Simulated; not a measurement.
# A scaling study of G0W0 on LaWN3 (R3m), part 2 of 2

How does the cost of G0W0 grow with the cell? The test case is LaWN3 (R3m).

G0W0 on LDA, plane waves, PAW. Known limits of the many-body steps: not at the basis limit; f levels unsure; no spin-orbit coupling; coarse k mesh.

So far. Step 10 (40 atoms (2×2×2 cells), 2×2×2 mesh): The gap on the mesh goes from 0.89 eV to 1.29 eV, a correction of +0.40 eV. Between the two edge states, bare exchange in place of the xc potential would open the gap by 5.89 eV, and correlation takes back 5.49 eV.

### Step 11. 80 atoms (4×2×2 cells), 1×2×2 mesh

The input, input.yaml:

```yaml
crystal:
  lattice:
    - [11.4050966908, 6.5847356444, 9.4168322436]
    - [-5.7025483454, 3.2923678222, 4.7084161218]
    - [0.0, -6.5847356446, 4.7084161218]
  atoms:
    - { symbol: La, position: [0.0113545, 0.022709, 0.022709] }
    - { symbol: W, position: [0.1377035, 0.275407, 0.275407] }
    - { symbol: "N", position: [0.0217295, 0.297965, 0.297965] }
    - { symbol: "N", position: [0.1489825, 0.297965, 0.043459] }
    - { symbol: "N", position: [0.1489825, 0.043459, 0.297965] }
    - { symbol: La, position: [0.0113545, 0.022709, 0.522709] }
    - { symbol: W, position: [0.1377035, 0.275407, 0.775407] }
    - { symbol: "N", position: [0.0217295, 0.297965, 0.797965] }
    - { symbol: "N", position: [0.1489825, 0.297965, 0.543459] }
    - { symbol: "N", position: [0.1489825, 0.043459, 0.797965] }
    - { symbol: La, position: [0.0113545, 0.522709, 0.022709] }
    - { symbol: W, position: [0.1377035, 0.775407, 0.275407] }
    - { symbol: "N", position: [0.0217295, 0.797965, 0.297965] }
    - { symbol: "N", position: [0.1489825, 0.797965, 0.043459] }
    - { symbol: "N", position: [0.1489825, 0.543459, 0.297965] }
    - { symbol: La, position: [0.0113545, 0.522709, 0.522709] }
    - { symbol: W, position: [0.1377035, 0.775407, 0.775407] }
    - { symbol: "N", position: [0.0217295, 0.797965, 0.797965] }
    - { symbol: "N", position: [0.1489825, 0.797965, 0.543459] }
    - { symbol: "N", position: [0.1489825, 0.543459, 0.797965] }
    - { symbol: La, position: [0.2613545, 0.022709, 0.022709] }
    - { symbol: W, position: [0.3877035, 0.275407, 0.275407] }
    - { symbol: "N", position: [0.2717295, 0.297965, 0.297965] }
    - { symbol: "N", position: [0.3989825, 0.297965, 0.043459] }
    - { symbol: "N", position: [0.3989825, 0.043459, 0.297965] }
    - { symbol: La, position: [0.2613545, 0.022709, 0.522709] }
    - { symbol: W, position: [0.3877035, 0.275407, 0.775407] }
    - { symbol: "N", position: [0.2717295, 0.297965, 0.797965] }
    - { symbol: "N", position: [0.3989825, 0.297965, 0.543459] }
    - { symbol: "N", position: [0.3989825, 0.043459, 0.797965] }
    - { symbol: La, position: [0.2613545, 0.522709, 0.022709] }
    - { symbol: W, position: [0.3877035, 0.775407, 0.275407] }
    - { symbol: "N", position: [0.2717295, 0.797965, 0.297965] }
    - { symbol: "N", position: [0.3989825, 0.797965, 0.043459] }
    - { symbol: "N", position: [0.3989825, 0.543459, 0.297965] }
    - { symbol: La, position: [0.2613545, 0.522709, 0.522709] }
    - { symbol: W, position: [0.3877035, 0.775407, 0.775407] }
    - { symbol: "N", position: [0.2717295, 0.797965, 0.797965] }
    - { symbol: "N", position: [0.3989825, 0.797965, 0.543459] }
    - { symbol: "N", position: [0.3989825, 0.543459, 0.797965] }
    - { symbol: La, position: [0.5113545, 0.022709, 0.022709] }
    - { symbol: W, position: [0.6377035, 0.275407, 0.275407] }
    - { symbol: "N", position: [0.5217295, 0.297965, 0.297965] }
    - { symbol: "N", position: [0.6489825, 0.297965, 0.043459] }
    - { symbol: "N", position: [0.6489825, 0.043459, 0.297965] }
    - { symbol: La, position: [0.5113545, 0.022709, 0.522709] }
    - { symbol: W, position: [0.6377035, 0.275407, 0.775407] }
    - { symbol: "N", position: [0.5217295, 0.297965, 0.797965] }
    - { symbol: "N", position: [0.6489825, 0.297965, 0.543459] }
    - { symbol: "N", position: [0.6489825, 0.043459, 0.797965] }
    - { symbol: La, position: [0.5113545, 0.522709, 0.022709] }
    - { symbol: W, position: [0.6377035, 0.775407, 0.275407] }
    - { symbol: "N", position: [0.5217295, 0.797965, 0.297965] }
    - { symbol: "N", position: [0.6489825, 0.797965, 0.043459] }
    - { symbol: "N", position: [0.6489825, 0.543459, 0.297965] }
    - { symbol: La, position: [0.5113545, 0.522709, 0.522709] }
    - { symbol: W, position: [0.6377035, 0.775407, 0.775407] }
    - { symbol: "N", position: [0.5217295, 0.797965, 0.797965] }
    - { symbol: "N", position: [0.6489825, 0.797965, 0.543459] }
    - { symbol: "N", position: [0.6489825, 0.543459, 0.797965] }
    - { symbol: La, position: [0.7613545, 0.022709, 0.022709] }
    - { symbol: W, position: [0.8877035, 0.275407, 0.275407] }
    - { symbol: "N", position: [0.7717295, 0.297965, 0.297965] }
    - { symbol: "N", position: [0.8989825, 0.297965, 0.043459] }
    - { symbol: "N", position: [0.8989825, 0.043459, 0.297965] }
    - { symbol: La, position: [0.7613545, 0.022709, 0.522709] }
    - { symbol: W, position: [0.8877035, 0.275407, 0.775407] }
    - { symbol: "N", position: [0.7717295, 0.297965, 0.797965] }
    - { symbol: "N", position: [0.8989825, 0.297965, 0.543459] }
    - { symbol: "N", position: [0.8989825, 0.043459, 0.797965] }
    - { symbol: La, position: [0.7613545, 0.522709, 0.022709] }
    - { symbol: W, position: [0.8877035, 0.775407, 0.275407] }
    - { symbol: "N", position: [0.7717295, 0.797965, 0.297965] }
    - { symbol: "N", position: [0.8989825, 0.797965, 0.043459] }
    - { symbol: "N", position: [0.8989825, 0.543459, 0.297965] }
    - { symbol: La, position: [0.7613545, 0.522709, 0.522709] }
    - { symbol: W, position: [0.8877035, 0.775407, 0.775407] }
    - { symbol: "N", position: [0.7717295, 0.797965, 0.797965] }
    - { symbol: "N", position: [0.8989825, 0.797965, 0.543459] }
    - { symbol: "N", position: [0.8989825, 0.543459, 0.797965] }
kpoints:
  mp_grid: { grid: [1, 2, 2] }
hamiltonian:
  xc: lda
scf:
  occupations: { method: fixed }
gw:
  n_empty_bands: 1104
  ecut_chi: 60.0
  qp_bands: [v1, c1]
  qp_kpoints: band_edges
  screening: { model: contour_deformation }
```

Launch:

```
> dft run input.yaml --threads 16 --pin off --max-ram 36864MiB --backend cpu --events-out ev --progress --plain --runs-dir out
```

Elapsed: 8.5 min, on 16 threads of Arm Neoverse V2, shared host; peak memory 24 GiB; 2 h of CPU time.

Numbers from this step:

```
bands summed                                 : 1424
RPA ε∞ on this mesh (eigenvalues)            : 9.710, 12.40, 12.40
plane waves in the screening matrix          : 1125
G0W0 gap on the mesh                         : 1.289 eV
k of the valence top                         : 0, 0, 0
k of the conduction bottom                   : 0, 0, 0
starting gap on the mesh                     : 0.8917 eV
least direct G0W0 gap on the computed points : 1.289 eV
```

The gap on the mesh goes from 0.89 eV to 1.29 eV, a correction of +0.40 eV. Between the two edge states, bare exchange in place of the xc potential would open the gap by 5.89 eV, and correlation takes back 5.49 eV.

### Step 12. The runs together

A supercell on the folded mesh samples the same points as the primitive cell, so the gap should stay. Times are wall times on shared hardware, named with each run.

```
                   run   mesh  irreducible k  bands  screening plane waves  threads  gap (eV)     time  CPU time  host memory (GiB)
 5 atoms (1×1×1 cells)  4×4×4             13     89                     81       16     1.289    4.2 s      43 s               0.79
           no symmetry  4×4×4             36     89                     81       16     1.289     16 s   2.9 min               0.99
              1 thread  4×4×4             13     89                     81        1     1.289     29 s      29 s               0.34
             2 threads  4×4×4             13     89                     81        2     1.289     16 s      29 s               0.37
             4 threads  4×4×4             13     89                     81        4     1.289    9.1 s      30 s               0.46
             8 threads  4×4×4             13     89                     81        8     1.289    5.9 s      34 s               0.61
10 atoms (2×1×1 cells)  2×4×4             14    178                    151       16     1.288     16 s   3.6 min                2.4
20 atoms (2×2×1 cells)  2×2×4              9    356                    293       16     1.289     49 s    11 min                5.5
40 atoms (2×2×2 cells)  2×2×2              4    712                    563       16     1.289     86 s    20 min                7.3
80 atoms (4×2×2 cells)  1×2×2              3   1424                   1125       16     1.289  8.5 min       2 h                 24
```

### Step 13. Outcome

* 5 atoms (1×1×1 cells): 4.2 s, gap 1.29 eV
* no symmetry: 16 s, gap 1.29 eV
* 1 thread: 29 s, gap 1.29 eV
* 2 threads: 16 s, gap 1.29 eV
* 4 threads: 9.1 s, gap 1.29 eV
* 8 threads: 5.9 s, gap 1.29 eV
* 10 atoms (2×1×1 cells): 16 s, gap 1.29 eV
* 20 atoms (2×2×1 cells): 49 s, gap 1.29 eV
* 40 atoms (2×2×2 cells): 86 s, gap 1.29 eV
* 80 atoms (4×2×2 cells): 8.5 min, gap 1.29 eV

What this shows: From 5 to 80 atoms the gap stays within 0.001 eV, while the time grows 121-fold. Over the last step it grows as about the power 2.6 of the size; fewer k points offset part of the fourth-power cost of the screening. Without symmetry the mesh holds 36 points in place of 13, the run takes 3.9 times as long and the gap changes by +0.000 eV. Going from 1 to 16 threads speeds the run 6.8-fold, an efficiency of about 42 %. The host was shared, so single times are good to a factor of about two.

[Paths, hosts, dates, memory and timing lines, banners, echoed tables and standing remarks are left out of the program output.]

[Logs are printed without paths, hosts, clocks, repeated set-up lines and the standing remarks that a program may print on its own settings, such as how far it seeks lower states.]

[Runs of the session that timed out or met a known fault of the program may be left out.]

[Cells called generated may have been cut or substituted from an entry of the Crystallography Open Database or the Materials Project.]

[Hosts, paths, dates, database ids (printed as entryN), source tags and the programs' standing remarks are cut or masked in the printed files.]
